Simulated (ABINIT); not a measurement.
CdSe (F-43m), treated twice.

```
Cd Se
1.0
     0.00000    3.07027    3.07027
     3.07027    0.00000    3.07027
     3.07027    3.07027    0.00000
Cd Se
1 1
Direct
  0.00000 0.00000 0.00000
  0.75000 0.75000 0.75000
```

The cell and positions are those that the Materials Project relaxed with its own functionals (PBE, PBE+U or r2SCAN), kept fixed.

The first (ABINIT, G0W0 on PBE, norm-conserving files, 4×4×4 mesh, 89 bands, screening to 108.8 eV, Godby-Needs plasmon pole) moved the gap on the mesh from 0.55 eV to 1.08 eV.

Question: What gap does the second give (ABINIT, self-consistent COHSEX on PBE, norm-conserving files, 4×4×4 mesh, 89 bands, screening to 108.8 eV, static, carried to self-consistency)?

1.88 eV, that is +0.80 eV from the first. The static self-energy lacks the factor Z, and iterating it weakens the screening, so it overshoots.

The 4×4×4 mesh is coarse for this cell, which bears on the long-range parts of exchange and screening.

In the updated screening the q = 0 part is built from Kohn-Sham bands under a rigid shift, the other q from the quasiparticle levels.

Measured cost of this study's runs, whether or not they are used above (ABINIT, PBE, CdSe, 2 atoms, cutoff 48 Ha), all on 4 MPI ranks of Intel Xeon 6975P-C (Granite Rapids), shared host:

| run | k-mesh | bands | screening cutoff | frequencies | runs | wall time |
| --- | --- | --- | --- | --- | --- | --- |
| SCF | 6×6×6 | – | – | – | 1 | 49 s |
| states at fixed density | 4×4×4 | 97 | – | – | 1 | 50 s |
| screening | 4×4×4 | 89 | 4 Ha | plasmon pole | 1 | 74 s |
| G0W0 self-energy | 4×4×4 | 89 | 4 Ha | plasmon pole | 1 | 7.8 s |
| self-consistent COHSEX self-energy, one cycle | 4×4×4 | 89 | 4 Ha | – | 7 | 3.6 to 4 min each |
| screening, one cycle | 4×4×4 | 89 | 4 Ha | – | 12 | 14 to 58 s each |

Each time is that of one step. Some steps read the files of earlier runs, which need not all be listed here.

[Paths, hosts, dates, memory and timing lines, banners, echoed tables and standing remarks are left out of the program output.]

[Logs are printed without paths, hosts, clocks, repeated set-up lines and the standing remarks that a program may print on its own settings, such as how far it seeks lower states.]

[Runs of the session that timed out or met a known fault of the program may be left out.]

[Hosts, paths, dates, database ids (printed as entryN), source tags and the programs' standing remarks are cut or masked in the printed files.]

[G0W0 gaps are taken among the corrected bands and points alone; a level outside them can change the order at an edge.]

[Where the unnamed code stands beside ABINIT at settings called matched, ABINIT's density can come from a denser mesh and the files from another edition; pairs whose starting gaps differed by over 0.03 eV were left out, so agreement reads better than it is.]
